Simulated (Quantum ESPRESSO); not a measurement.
Entries from a set of simulations; values are calculated unless marked as measured.

### GaSb (F-43m): what a setting does to the phonons

Symmetry: F-43m, No. 216, cubic system. Conventional cell: a = 6.047 Å, b = 6.047 Å, c = 6.047 Å, α = 90.00°, β = 90.00°, γ = 90.00°. Nearest to Ga lie 4 Sb at 2.62 Å. Nearest to Sb lie 4 Ga at 2.62 Å. Farther neighbours are not listed.

```
CELL_PARAMETERS angstrom
-3.02333 0.00000 3.02333
0.00000 3.02333 3.02333
-3.02333 3.02333 0.00000
ATOMIC_POSITIONS crystal
Ga 0.00000 0.00000 0.00000
Sb 0.25000 0.25000 0.25000
```

```yaml
method: DFT LDA, scalar-relativistic, plane waves, GBRV ultrasoft pseudopotentials
program: Quantum ESPRESSO 7.5
settings_of_one_run: cutoff 50 Ry, 10×10×10 k-mesh, Marzari-Vanderbilt occupations, smearing width 0.02 Ry, response threshold 1.00e-18, q point (0, 0, 0)
notes: The database entry behind the starting cell differs from later determinations by our own check (about 0.4 % long). These are harmonic frequencies at zero temperature: anharmonic shifts and linewidths and thermal expansion are left out. Spin-orbit coupling is left out, which can matter for the heavy elements here.
space_group_after_relaxation: F-43m
volume_per_atom: 27.6 Å³
gap_on_the_k_mesh: 0.0756 eV
highest_optical_zone_centre_mode_no_lo_to_term: 222.1 cm⁻¹
imaginary_optical_modes_at_the_zone_centre_no_q_mesh_in_this_session: none
shift_between_the_two_tightest_values_of_k_divisions: 0.080 cm⁻¹
```

The step to the tightest k divisions moves no mode (acoustic ones at Γ apart) by more than 0.10 cm⁻¹, and from k divisions 12 on these modes hold within 1 cm⁻¹ of the tightest run. Over the series in k divisions the highest listed mode runs from 207.9 to 224.1 cm⁻¹ and the CPU time spans a factor of 8.5.

Measured cost of this study's runs, whether or not they are used above (LDA, GaSb, 2 atoms), on shared hosts:

| program | run | k-mesh | cutoff | hardware | runs | wall time |
| --- | --- | --- | --- | --- | --- | --- |
| Quantum ESPRESSO's pw.x | SCF | 4×4×4 to 16×16×16 | 50 Ry | 8 MPI ranks of Arm Neoverse V1 | 8 | 4.2 to 33 s each |
| Quantum ESPRESSO's pw.x | cell relaxation | 10×10×10 | 60 Ry | 8 MPI ranks of Arm Neoverse V1 | 1 | 64 s |
| Quantum ESPRESSO's ph.x | phonons by linear response | 10×10×10 to 16×16×16 | 50 Ry | 8 MPI ranks of Arm Neoverse V1 | 5 | 3.1 to 8.7 min each |
| Quantum ESPRESSO's dynmat.x | zone-centre modes, IR and Raman | 10×10×10 | 50 Ry | 1 thread of Arm Neoverse V1 | 1 | 0.46 s |
| Quantum ESPRESSO's ph.x | phonons by linear response (altered settings) | 4×4×4 to 8×8×8 | 50 Ry | 8 MPI ranks of Arm Neoverse V1 | 3 | 62 s to 2.3 min each |

Each time is that of one step. Some steps read the files of earlier runs, which need not all be listed here.

[Host names and launcher messages were left out of these logs when they were recorded.]

[Logs are printed without paths, hosts, clocks, repeated set-up lines and the standing remarks that a program may print on its own settings, such as how far it seeks lower states.]

[Hosts, paths, dates, database ids (printed as entryN), source tags and the programs' standing remarks are cut or masked in the printed files.]
